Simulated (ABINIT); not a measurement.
**AlP (P6_3mc): G0W0 with ABINIT, start to end**

How does a plane-wave GW calculation on AlP (P6_3mc) run from the first input to the gap?

Method: LDA and many-body steps on it, plane waves, in ABINIT 10.8.3.

## Step 1: Starting point

The structure is hexagonal, space group P6_3mc (No. 186). The conventional cell has a = 3.863 Å, b = 3.863 Å, c = 6.341 Å, α = 90.00°, β = 90.00°, γ = 120.00°. Al has 4 P at 2.37 to 2.38 Å nearest. Nearest to P lie 4 Al at 2.37 to 2.38 Å. Farther neighbours are not listed.

The cell and positions are those that the Materials Project relaxed with its own functionals (PBE, PBE+U or r2SCAN), kept fixed. This is not the form that AlP usually takes at ambient conditions.

## Step 2: Ground state

This step: ABINIT 10.8.3; DFT, LDA, plane waves, norm-conserving pseudopotentials.

The ground-state density comes first.

Contents of run.abi:

```
acell 3*1.0 Angstrom
rprim 
  3.863482788917 0.000000000021 0.000000000000
  -1.931741394477 3.345874242275 0.000000000000
  0.000000000000 0.000000000000 6.341443150000
ntypat 2
znucl 13 15
natom 4
typat 1 1 2 2
xred 
  0.333333333333 0.666666666667 0.000069000000
  0.666666666667 0.333333333333 0.500069000000
  0.333333333333 0.666666666667 0.374931000000
  0.666666666667 0.333333333333 0.874931000000
pp_dirpath "pseudos"
pseudos "Al.upf, P.upf"
ecut 18
ngkpt 6 6 4
nshiftk 1
shiftk 0 0 0
kptopt 1
chksymbreak 0
nband 14
occopt 1
tolvrs 1e-10
nstep 60
prtwf 0
optforces 0
optstress 0
indata_prefix "in"
outdata_prefix "out"
tmpdata_prefix "tmp"
```

Command:

```sh
> OMP_NUM_THREADS=1 mpirun -n 4 abinit run.abi > log
```

Numbers of over 12 decimals in the logs are rounded to 6 here.

Output:

```text
.Version 10.8.3 of ABINIT. v10.8.2 released Aug 2026.

 Symmetries : space group P6_3 m c (#186); Bravais hP (primitive hexag.)
================================================================================
 Values of the parameters that define the memory need of the present run
     intxc =       0    ionmov =       0      iscf =       7    lmnmax =       6
     lnmax =       6     mgfft =      48  mpssoang =       3    mqgrid =    3001
     natom =       4  nloc_mem =       1    nspden =       1   nspinor =       1
    nsppol =       1      nsym =      12    n1xccc =    2501    ntypat =       2
    occopt =       1   xclevel =       1
-    mband =          14        mffmem =           1         mkmem =           6
       mpw =        2040          nfft =       43200          nkpt =          21
================================================================================
  Rough estimation (10% accuracy) of disk space for files :
================================================================================

--------------------------------------------------------------------------------
------------- Echo of variables that govern the present computation ------------
--------------------------------------------------------------------------------
 -outvars: echo values of preprocessed input variables --------
            acell      1.8897261259E+00  1.8897261259E+00  1.8897261259E+00 Bohr

      chksymbreak           0
             ecut      1.80000000E+01 Hartree
-          fftalg         312

              ixc       -1012
              kpt      0.00000000E+00  0.00000000E+00  0.00000000E+00
                       1.66666667E-01  0.00000000E+00  0.00000000E+00
                       3.33333333E-01  0.00000000E+00  0.00000000E+00
                       5.00000000E-01  0.00000000E+00  0.00000000E+00
                       1.66666667E-01  1.66666667E-01  0.00000000E+00
                       3.33333333E-01  1.66666667E-01  0.00000000E+00
                       3.33333333E-01  3.33333333E-01  0.00000000E+00
                       0.00000000E+00  0.00000000E+00  2.50000000E-01
                       1.66666667E-01  0.00000000E+00  2.50000000E-01
   [... 10 further rows ...]
                       3.33333333E-01  1.66666667E-01  5.00000000E-01
                       3.33333333E-01  3.33333333E-01  5.00000000E-01
         kptrlatt        6    0    0      0    6    0      0    0    4
          kptrlen      4.38055462E+01
P           mkmem           6
            natom           4
            nband          14
            ngfft          30      30      48
             nkpt          21
            nstep          60
             nsym          12
           ntypat           2
              occ      2.000000  2.000000  2.000000  2.000000  2.000000  2.000000
                       2.000000  2.000000  0.000000  0.000000  0.000000  0.000000
                       0.000000  0.000000
        optforces           0
        optstress           0
            prtwf           0
            rprim      3.8634827889E+00  2.1000000000E-11  0.0000000000E+00
[...]
spgroup         186

           tolvrs      1.00000000E-10

             xred      3.3333333333E-01  6.6666666667E-01  6.9000000000E-05
[...]
znucl       13.00000   15.00000

================================================================================

 chkinp: Checking input parameters for consistency.

================================================================================
== DATASET  1 ==================================================================
-   mpi_nproc: 4, omp_nthreads: 1 (-1 if OMP is not activated)

--- !DatasetInfo
iteration_state: {dtset: 1, }
dimensions: {natom: 4, nkpt: 21, mband: 14, nsppol: 1, nspinor: 1, nspden: 1, mpw: 2040, }
cutoff_energies: {ecut:  18.0, pawecutdg:  -1.0, }
electrons: {nelect:   1.60000000E+01, charge:   0.00000000E+00, occopt:   1.00000000E+00, tsmear:   1.00000000E-02, }

 Real(R)+Recip(G) space primitive vectors, cartesian coordinates (Bohr,Bohr^-1):
 R(1)=  7.3009244  0.0000000  0.0000000  G(1)=  0.1369690  0.0790791  0.0000000
 R(2)= -3.6504622  6.3227860  0.0000000  G(2)=  0.0000000  0.1581581  0.0000000
 R(3)=  0.0000000  0.0000000 11.9835908  G(3)=  0.0000000  0.0000000  0.0834474
 Unit cell volume ucvol=  5.5318870E+02 bohr^3
 Angles (23,13,12)=  9.00000000E+01  9.00000000E+01  1.20000000E+02 degrees

 getcut: wavevector=  0.0000  0.0000  0.0000  ngfft=  30  30  48
         ecut(hartree)=     18.000   => boxcut(ratio)=   2.09726

--- Pseudopotential description ------------------------------------------------
- Al Generated using ONCVPSP code by D. R. Hamann
- 13.00000   3.00000  180309                  znucl, zion, pspdat
12 -1012 2 -1 1854                            pspcod,pspxc,lmax,lloc,mmax
     nproj     2     2     2
  pspatm : epsatm=    0.57439143
         --- l  ekb(1:nproj) -->
[...]
pspatm: atomic psp has been read  and splines computed

- P Generated using ONCVPSP code by D. R. Hamann
- 15.00000   5.00000  180309                  znucl, zion, pspdat
12 -1012 2 -1 1298                            pspcod,pspxc,lmax,lloc,mmax
     nproj     2     2     2
  pspatm : epsatm=    7.03163270
         --- l  ekb(1:nproj) -->
[...]
pspatm: atomic psp has been read  and splines computed

   2.43392772E+02                                ecore*ucvol(ha*bohr**3)
--------------------------------------------------------------------------------

_setup2: Arith. and geom. avg. npw (full set) are    2017.549    2017.524

================================================================================

--- !BeginCycle
iteration_state: {dtset: 1, }
solver: {iscf: 7, nstep: 60, nline: 4, wfoptalg: 0, }
tolerances: {tolvrs: 1.00E-10, }

     iter   Etot(hartree)      deltaE(h)  residm     vres2
 ETOT  1  -18.689663703246    -1.869E+01 3.163E-02 6.203E+01
 ETOT  2  -18.721524742044    -3.186E-02 3.513E-03 3.530E+00
 ETOT  3  -18.723003949257    -1.479E-03 1.949E-03 7.741E-02
 ETOT  4  -18.723018159561    -1.421E-05 1.001E-03 2.440E-03
 ETOT  5  -18.723018478810    -3.192E-07 3.430E-04 1.858E-05
 ETOT  6  -18.723018482142    -3.331E-09 2.347E-04 7.434E-07
 ETOT  7  -18.723018482305    -1.635E-10 1.176E-04 2.797E-08
 ETOT  8  -18.723018482310    -5.056E-12 7.467E-05 2.877E-10
 ETOT  9  -18.723018482310    -1.208E-13 5.698E-05 5.407E-12

 At SCF step    9       vres2   =  5.41E-12 < tolvrs=  1.00E-10 =>converged.

--- !ResultsGS
iteration_state: {dtset: 1, }
comment   : Summary of ground state results
lattice_vectors:
- [  7.3009244,   0.0000000,   0.0000000, ]
- [ -3.6504622,   6.3227860,   0.0000000, ]
- [  0.0000000,   0.0000000,  11.9835908, ]
lattice_lengths: [   7.30092,    7.30092,   11.98359, ]
lattice_angles: [ 90.000,  90.000, 120.000, ] # degrees, (23, 13, 12)
lattice_volume:   5.5318870E+02
convergence: {deltae: -1.208E-13, res2:  5.407E-12, residm:  5.698E-05, diffor:  0.000E+00, }
etotal    :  -1.87230185E+01
entropy   :   0.00000000E+00
fermie    :   1.51598032E-01
cartesian_stress_tensor: null
pressure_GPa: null
xred      :
- [  3.3333E-01,   6.6667E-01,   6.9000E-05, Al]
- [  6.6667E-01,   3.3333E-01,   5.0007E-01, Al]
- [  3.3333E-01,   6.6667E-01,   3.7493E-01,  P]
- [  6.6667E-01,   3.3333E-01,   8.7493E-01,  P]
cartesian_forces: null
force_length_stats: {min: null, max: null, mean: null, }

 Integrated electronic density in atomic spheres:
 ------------------------------------------------
 Atom  Sphere_radius  Integrated_density
[...]
4        2.00000          2.86935543
================================================================================

 ----iterations are completed or convergence reached----

 Mean square residual over all n,k,spin=   56.690E-08; max=  56.981E-06
 reduced coordinates (array xred) for    4 atoms
       0.333333333333      0.666666666667      0.000069000000
       0.666666666667      0.333333333333      0.500069000000
       0.333333333333      0.666666666667      0.374931000000
       0.666666666667      0.333333333333      0.874931000000
 rms dE/dt=  0.0000E+00; max dE/dt=  0.0000E+00; dE/dt below (all hartree)
    1       0.000000000000      0.000000000000      0.000000000000
    2       0.000000000000      0.000000000000      0.000000000000
    3       0.000000000000      0.000000000000      0.000000000000
    4       0.000000000000      0.000000000000      0.000000000000

 cartesian coordinates (angstrom) at end:
    1     -1.233e-11     2.230583     0.00043756
    2      1.931741     1.115291     3.171159
    3     -1.233e-11     2.230583     2.377604
    4      1.931741     1.115291     5.548325
 length scales=  1.889726125908  1.889726125908  1.889726125908 bohr
              =  1.000000000000  1.000000000000  1.000000000000 angstroms
 prteigrs : about to open file out_EIG
 Fermi (or HOMO) energy (hartree) =   0.15160   Average Vxc (hartree)=  -0.33886
 Eigenvalues (hartree) for nkpt=  21  k points:
 kpt#   1, nband= 14, wtk=  0.00694, kpt=  0.0000  0.0000  0.0000 (reduced coord)
  -0.27416   -0.21250   -0.05647    0.11733    0.11733    0.14737    0.15160    0.15160
   0.23453    0.26361    0.30418    0.30418    0.32185    0.36178
 prteigrs : prtvol=0 or 1, do not print more k-points.

--- !EnergyTerms
iteration_state     : {dtset: 1, }
comment             : Components of total free energy in Hartree
kinetic             :  6.78105737474038E+00
hartree             :  1.86523138593988E+00
xc                  : -6.33473146079858E+00
Ewald energy        : -1.73758656400517E+01
psp_core            :  4.39981459546920E-01
local_psp           : -7.09670090191855E+00
non_local_psp       :  2.99800930023131E+00
total_energy        : -1.87230184823103E+01
total_energy_eV     : -5.09479287612787E+02
band_energy         : -2.48497237169410E-01

== END DATASET(S) ==============================================================
================================================================================

 -outvars: echo values of variables after computation  --------
           etotal     -1.8723018482E+01
            nband          14
             nkpt          21
          spgroup         186
 [... the other variables as echoed above ...]

 Calculation completed.
```

It took 7.8 s on 4 MPI ranks of Arm Neoverse V1, shared host; peak memory 0.27 GiB.

Numbers from this step:

```
total energy               : -509.4793 eV
gap                        : 1.808 eV
k of the valence top       : 0, 0, 0
k of the conduction bottom : 0.5, 0, 0
least direct gap           : 2.257 eV
```

The gap is indirect, with the least direct gap 0.45 eV higher.

(Continued in part 2 of 3.)

[Paths, hosts, dates, memory and timing lines, banners, echoed tables and standing remarks are left out of the program output.]

[Logs are printed without paths, hosts, clocks, repeated set-up lines and the standing remarks that a program may print on its own settings, such as how far it seeks lower states.]

[Runs of the session that timed out or met a known fault of the program may be left out.]

[Hosts, paths, dates, database ids (printed as entryN), source tags and the programs' standing remarks are cut or masked in the printed files.]

[G0W0 gaps are taken among the corrected bands and points alone; a level outside them can change the order at an edge.]

[Where the unnamed code stands beside ABINIT at settings called matched, ABINIT's density can come from a denser mesh and the files from another edition; pairs whose starting gaps differed by over 0.03 eV were left out, so agreement reads better than it is.]
